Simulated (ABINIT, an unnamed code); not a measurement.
# Ruthenium (P6_3/mmc): phonons and their coupling to the electrons

How strong is the electron-phonon coupling in Ruthenium (P6_3/mmc)?

Method: DFT LDA, scalar-relativistic, plane waves, PseudoDojo norm-conserving pseudopotentials, in ABINIT 10.8.3.

### Step 1. The structure

The structure is hexagonal, space group P6_3/mmc (No. 194). The conventional cell has a = 2.706 Å, b = 2.706 Å, c = 4.282 Å, α = 90.00°, β = 90.00°, γ = 120.00°. Nearest to Ru lie 12 Ru at 2.65 to 2.71 Å.

### Step 2. A first look

A first run with smearing and empty bands tells whether the crystal has a gap, which decides between fixed occupations and smearing later on.

File probe.abi:

```
# ground state
tolvrs 1.0d-08
prtden 1
prtwf 1

# basis, mesh and filling
ecut 40.0
ngkpt 9 9 4
nshiftk 1
shiftk 0.0 0.0 0.0
istwfk *1
occopt 7
tsmear 0.005
nband 24
nstep 100
diemac 9.0
prtebands 0
prtgsr 0

# cell and atoms
acell 3*1.0 Angstrom
rprim 
    2.7058 0.0 0.0
    -1.3529 2.343291538 0.0
    0.0 0.0 4.2819
ntypat 1
znucl 44
natom 2
typat 1 1
xred 
    1/3 2/3 0.25
    2/3 1/3 0.75
pp_dirpath "./pseudo"
pseudos "Ru.upf"
```

Command:

```console
$ OMP_NUM_THREADS=1 mpirun -n 16 abinit probe.abi > probe.log
```

Numbers of over 12 decimals in the logs are rounded to 6 here.

probe.abo, the main output file:

```text
[banners, grids, parts of the stress and lines that vanish by symmetry left out]
- input  file    -> probe.abi
- output file    -> probe.abo
- root for input  files -> probei
[...]
Symmetries : space group P6_3/m m c (#194); Bravais hP (primitive hexag.)
[...]
mpw =        2249          nfft =       43200          nkpt =          36
[...]
== DATASET  1 ==================================================================
[...]
-    --> not optimal distribution: autoparal keyword recommended in input file <--
[...]
cutoff_energies: {ecut:  40.0, pawecutdg:  -1.0, }
[...]
ETOT  1  -202.11041011181    -2.021E+02 2.220E-01 2.269E+02
 ETOT  2  -202.21281144109    -1.024E-01 8.614E-02 1.659E+02
 ETOT  3  -202.26382824733    -5.102E-02 4.956E-03 7.783E-03
 ETOT  4  -202.26385136586    -2.312E-05 5.198E-03 4.841E-04
 ETOT  5  -202.26385152618    -1.603E-07 5.978E-04 2.163E-05
 ETOT  6  -202.26385153404    -7.870E-09 7.444E-04 1.748E-07
 ETOT  7  -202.26385153410    -5.812E-11 2.452E-04 7.704E-10
 At SCF step    7       vres2   =  7.70E-10 < tolvrs=  1.00E-08 =>converged.
[...]
sigma(1 1)=  3.66320996E-04  sigma(3 2)=  0.00000000E+00
  sigma(2 2)=  3.66320981E-04  sigma(3 1)=  0.00000000E+00
  sigma(3 3)=  4.71091362E-04  sigma(2 1)=  0.00000000E+00
[...]
convergence: {deltae: -5.812E-11, res2:  7.704E-10, residm:  2.452E-04, diffor: null, }
etotal    :  -2.02263852E+02
[...]
sigma(1 1)=  3.66320996E-04  sigma(3 2)=  0.00000000E+00
  sigma(2 2)=  3.66320981E-04  sigma(3 1)=  0.00000000E+00
  sigma(3 3)=  4.71091362E-04  sigma(2 1)=  0.00000000E+00
[...]
- sigma(1 1)=  1.07775358E+01  sigma(3 2)=  0.00000000E+00
- sigma(2 2)=  1.07775354E+01  sigma(3 1)=  0.00000000E+00
- sigma(3 3)=  1.38599864E+01  sigma(2 1)=  0.00000000E+00
[...]
fcart     -2.5277016569E-27 -1.4593692318E-27 -1.6248519479E-31
           strten      3.6632099598E-04  3.6632098130E-04  4.7109136225E-04
================================================================================

[key lines of the parts left out:]
pressure_GPa:  -1.1805E+01
```

Elapsed: 5 s, on 16 MPI ranks of Arm Neoverse V2, shared host.

This step gave:

```yaml
volume_per_atom: 13.57 Å³
pressure: -11.81 GPa
gap_on_the_k_mesh: 0 eV
```

No gap opens on this mesh, so smearing is kept; the printed pressure holds the stress of the finite basis too.

### Step 3. Relaxing the cell and atoms

The harmonic expansion needs vanishing forces, and a free crystal bears no stress, so cell and atoms are brought to rest. Stress is more sensitive to the basis than forces are: the last 3 Ha under the cutoff are smoothed with ecutsm, and the cutoff is raised above that of the later runs.

File relax.abi:

```
# relaxation
ionmov 2
optcell 2
dilatmx 1.08
ntime 40
tolmxf 1.0d-05
tolvrs 1.0d-14
prtwf 0
prtden 0
chksymtnons 0

# basis, mesh and filling
ecut 49.0
ecutsm 3.0
ngkpt 12 12 6
nshiftk 1
shiftk 0.0 0.0 0.0
istwfk *1
occopt 7
tsmear 0.01
nband 24
nstep 100
diemac 1000000.0
prtebands 0
prtgsr 0

# cell and atoms
acell 3*1.0 Angstrom
rprim 
    2.7058 0.0 0.0
    -1.3529 2.343291538 0.0
    0.0 0.0 4.2819
ntypat 1
znucl 44
natom 2
typat 1 1
xred 
    1/3 2/3 0.25
    2/3 1/3 0.75
pp_dirpath "./pseudo"
pseudos "Ru.upf"
```

Command:

```console
$ OMP_NUM_THREADS=1 mpirun -n 16 abinit relax.abi > relax.log
```

relax.abo, the main output file:

```text
[banners, grids, parts of the stress and lines that vanish by symmetry left out]
- input  file    -> relax.abi
- output file    -> relax.abo
- root for input  files -> relaxi
[...]
Symmetries : space group P6_3/m m c (#194); Bravais hP (primitive hexag.)
[...]
mpw =        3816          nfft =       77760          nkpt =          76
[...]
== DATASET  1 ==================================================================
[...]
cutoff_energies: {ecut:  49.0, pawecutdg:  -1.0, }
[...]
ETOT  1  -202.10904622860    -2.021E+02 2.523E-01 3.972E+02
 ETOT  2  -202.22333816522    -1.143E-01 4.061E-02 2.432E+02
 ETOT  3  -202.26517118825    -4.183E-02 1.191E-02 4.900E-02
 ETOT  4  -202.26520896443    -3.778E-05 6.670E-03 2.106E-03
 ETOT  5  -202.26520929300    -3.286E-07 3.375E-03 6.853E-06
[...]
At SCF step   10       vres2   =  1.38E-17 < tolvrs=  1.00E-14 =>converged.
[...]
sigma(1 1)=  3.85369074E-04  sigma(3 2)=  0.00000000E+00
  sigma(2 2)=  3.85369059E-04  sigma(3 1)=  0.00000000E+00
  sigma(3 3)=  4.07903262E-04  sigma(2 1)=  0.00000000E+00
[...]
convergence: {deltae: -7.674E-13, res2:  1.378E-17, residm:  1.570E-03, diffor: null, }
etotal    :  -2.02265209E+02
[...]
ETOT  1  -202.24339937846    -2.022E+02 1.505E+03 1.501E+02
[...]
At SCF step    9       vres2   =  8.82E-15 < tolvrs=  1.00E-14 =>converged.
[...]
sigma(1 1)= -1.09567861E-05  sigma(3 2)=  0.00000000E+00
  sigma(2 2)= -1.09568017E-05  sigma(3 1)=  0.00000000E+00
  sigma(3 3)= -2.73225158E-05  sigma(2 1)=  0.00000000E+00
[...]
convergence: {deltae: -2.217E-12, res2:  8.823E-15, residm:  5.804E-06, diffor: null, }
etotal    :  -2.02266461E+02
[...]
ETOT  1  -202.26642616946    -2.023E+02 1.892E-06 2.450E-01
[...]
At SCF step    8       vres2   =  2.46E-15 < tolvrs=  1.00E-14 =>converged.
[...]
sigma(1 1)=  3.30636434E-06  sigma(3 2)=  0.00000000E+00
  sigma(2 2)=  3.30634877E-06  sigma(3 1)=  0.00000000E+00
  sigma(3 3)= -3.59996921E-06  sigma(2 1)=  0.00000000E+00
[...]
convergence: {deltae: -1.478E-12, res2:  2.461E-15, residm:  3.279E-07, diffor: null, }
etotal    :  -2.02266463E+02
[...]
ETOT  1  -202.26646279791    -2.023E+02 1.742E-04 3.280E-03
[...]
At SCF step    7       vres2   =  2.43E-15 < tolvrs=  1.00E-14 =>converged.
[...]
sigma(1 1)=  1.58491327E-06  sigma(3 2)=  0.00000000E+00
  sigma(2 2)=  1.58489770E-06  sigma(3 1)=  0.00000000E+00
  sigma(3 3)= -1.26843777E-06  sigma(2 1)=  0.00000000E+00
[...]
convergence: {deltae: -3.752E-12, res2:  2.428E-15, residm:  1.151E-07, diffor: null, }
etotal    :  -2.02266463E+02
[...]
ETOT  1  -202.26646305106    -2.023E+02 1.145E-07 1.892E-03
[...]
ETOT  6  -202.26646335846    -1.450E-12 1.295E-07 5.674E-13
 ETOT  7  -202.26646335846    -1.222E-12 4.939E-07 2.094E-15
 At SCF step    7       vres2   =  2.09E-15 < tolvrs=  1.00E-14 =>converged.
[...]
sigma(1 1)=  3.54257495E-09  sigma(3 2)=  0.00000000E+00
  sigma(2 2)=  3.52700173E-09  sigma(3 1)=  0.00000000E+00
  sigma(3 3)=  6.83455863E-09  sigma(2 1)=  0.00000000E+00
[...]
convergence: {deltae: -1.222E-12, res2:  2.094E-15, residm:  4.939E-07, diffor: null, }
etotal    :  -2.02266463E+02
[...]
At Broyd/MD step   5, gradients are converged :
[...]
sigma(1 1)=  3.54257495E-09  sigma(3 2)=  0.00000000E+00
  sigma(2 2)=  3.52700173E-09  sigma(3 1)=  0.00000000E+00
  sigma(3 3)=  6.83455863E-09  sigma(2 1)=  0.00000000E+00
[...]
- sigma(1 1)=  1.04226153E-04  sigma(3 2)=  0.00000000E+00
- sigma(2 2)=  1.03767973E-04  sigma(3 1)=  0.00000000E+00
- sigma(3 3)=  2.01079657E-04  sigma(2 1)=  0.00000000E+00
[...]
fcart     -2.5569002067E-27 -7.3811351117E-27 -0.0000000000E+00
           strten      3.5425749487E-09  3.5270017254E-09  6.8345586343E-09
================================================================================

[key lines of the parts left out:]
pressure_GPa:  -1.3636E-04
Total energy (etotal) [Ha]= -2.02266463358459E+02
```

It took 58 s on 16 MPI ranks.

Relaxation path:

```
step  energy less that of the first step (eV)  largest force (eV/Å)  volume (Å³)
   1                                   0.0000                0.0000        27.15
   2                                  -0.0341                0.0000        26.20
   3                                  -0.0341                0.0000        26.24
   4                                  -0.0341                0.0000        26.24
   5                                  -0.0341                0.0000        26.23
```

```
conventional cell, symmetrised  before  after  change
                         a (Å)   2.706  2.675  -1.1 %
                         b (Å)   2.706  2.675  -1.1 %
                         c (Å)   4.282  4.234  -1.1 %
              volume (Å³/atom)   13.57  13.12  -3.4 %
```

The relaxed structure:

```xyz
2
Lattice="2.6749 0.0000 0.0000 -1.3375 2.3165 0.0000 0.0000 0.0000 4.2337" Properties=species:S:1:pos:R:3 pbc="T T T"
Ru    0.0000    1.5444    1.0584
Ru    1.3375    0.7722    3.1753
```

Numbers from this step:

* volume per atom: 13.12 Å³
* pressure: -1.36e-4 GPa

The volume changes by -3.4 % in this run and stands -3.4 % from the first cell.

### Step 4. Self-consistent run for the response

The response is built on these wavefunctions, so the potential is converged far more tightly than an energy would need. Smearing stays on, as the first look found no gap above 0.3 eV.

File gs.abi:

```
# ground state
tolvrs 1.0d-16
prtden 1
prtwf 1

# basis, mesh and filling
ecut 40.0
ngkpt 12 12 6
nshiftk 1
shiftk 0.0 0.0 0.0
istwfk *1
occopt 7
tsmear 0.01
nband 24
nstep 100
diemac 1000000.0
prtebands 0
prtgsr 0

# cell and atoms
acell 3*1.0 Angstrom
rprim 
    2.67490109 0.0 0.0
    -1.337450545 2.316532296 0.0
    0.0 0.0 4.233698877
ntypat 1
znucl 44
natom 2
typat 1 1
xred 
    1/3 2/3 0.25
    2/3 1/3 0.75
pp_dirpath "./pseudo"
pseudos "Ru.upf"
```

Command:

```console
$ OMP_NUM_THREADS=1 mpirun -n 16 abinit gs.abi > gs.log
```

gs.abo, the main output file:

```text
[banners, grids, parts of the stress and lines that vanish by symmetry left out]
- input  file    -> gs.abi
- output file    -> gs.abo
- root for input  files -> gsi
[...]
Symmetries : space group P6_3/m m c (#194); Bravais hP (primitive hexag.)
[...]
mpw =        2160          nfft =       43200          nkpt =          76
[...]
== DATASET  1 ==================================================================
[...]
cutoff_energies: {ecut:  40.0, pawecutdg:  -1.0, }
[...]
ETOT  1  -202.11701980672    -2.021E+02 1.769E-01 2.139E+02
 ETOT  2  -202.22821766648    -1.112E-01 5.011E-02 1.266E+02
 ETOT  3  -202.26632179534    -3.810E-02 1.541E-02 7.902E-03
 ETOT  4  -202.26635108348    -2.929E-05 6.182E-03 7.794E-04
 ETOT  5  -202.26635129852    -2.150E-07 5.580E-03 9.895E-07
[...]
ETOT  9  -202.26635129887    -3.780E-12 3.660E-04 8.174E-15
 ETOT 10  -202.26635129887     6.253E-13 5.892E-04 8.495E-17
 At SCF step   10       vres2   =  8.50E-17 < tolvrs=  1.00E-16 =>converged.
[...]
sigma(1 1)=  1.11975436E-05  sigma(3 2)=  0.00000000E+00
  sigma(2 2)=  1.11975633E-05  sigma(3 1)=  0.00000000E+00
  sigma(3 3)=  1.14234724E-05  sigma(2 1)=  0.00000000E+00
[...]
convergence: {deltae:  6.253E-13, res2:  8.495E-17, residm:  5.892E-04, diffor: null, }
etotal    :  -2.02266351E+02
[...]
sigma(1 1)=  1.11975436E-05  sigma(3 2)=  0.00000000E+00
  sigma(2 2)=  1.11975633E-05  sigma(3 1)=  0.00000000E+00
  sigma(3 3)=  1.14234724E-05  sigma(2 1)=  0.00000000E+00
[...]
- sigma(1 1)=  3.29443106E-01  sigma(3 2)=  0.00000000E+00
- sigma(2 2)=  3.29443686E-01  sigma(3 1)=  0.00000000E+00
- sigma(3 3)=  3.36090162E-01  sigma(2 1)=  0.00000000E+00
[...]
fcart      8.5230006807E-28 -1.4762270215E-27 -0.0000000000E+00
           strten      1.1197543571E-05  1.1197563289E-05  1.1423472413E-05
================================================================================

[key lines of the parts left out:]
pressure_GPa:  -3.3166E-01
```

The job ended after 9.1 s (16 MPI ranks; 2.4 min of CPU time).

Numbers from this step:

* pressure: -0.3317 GPa

The cell stands at -0.33 GPa: the relaxation ran with a smoothed and higher cutoff, and the difference is a stress of the finite basis.

[end of part 1 of 6]

[Host names and launcher messages were left out of these logs when they were recorded.]

[Logs are printed without paths, hosts, clocks, repeated set-up lines and the standing remarks that a program may print on its own settings, such as how far it seeks lower states.]

[Hosts, paths, dates, database ids (printed as entryN), source tags and the programs' standing remarks are cut or masked in the printed files.]
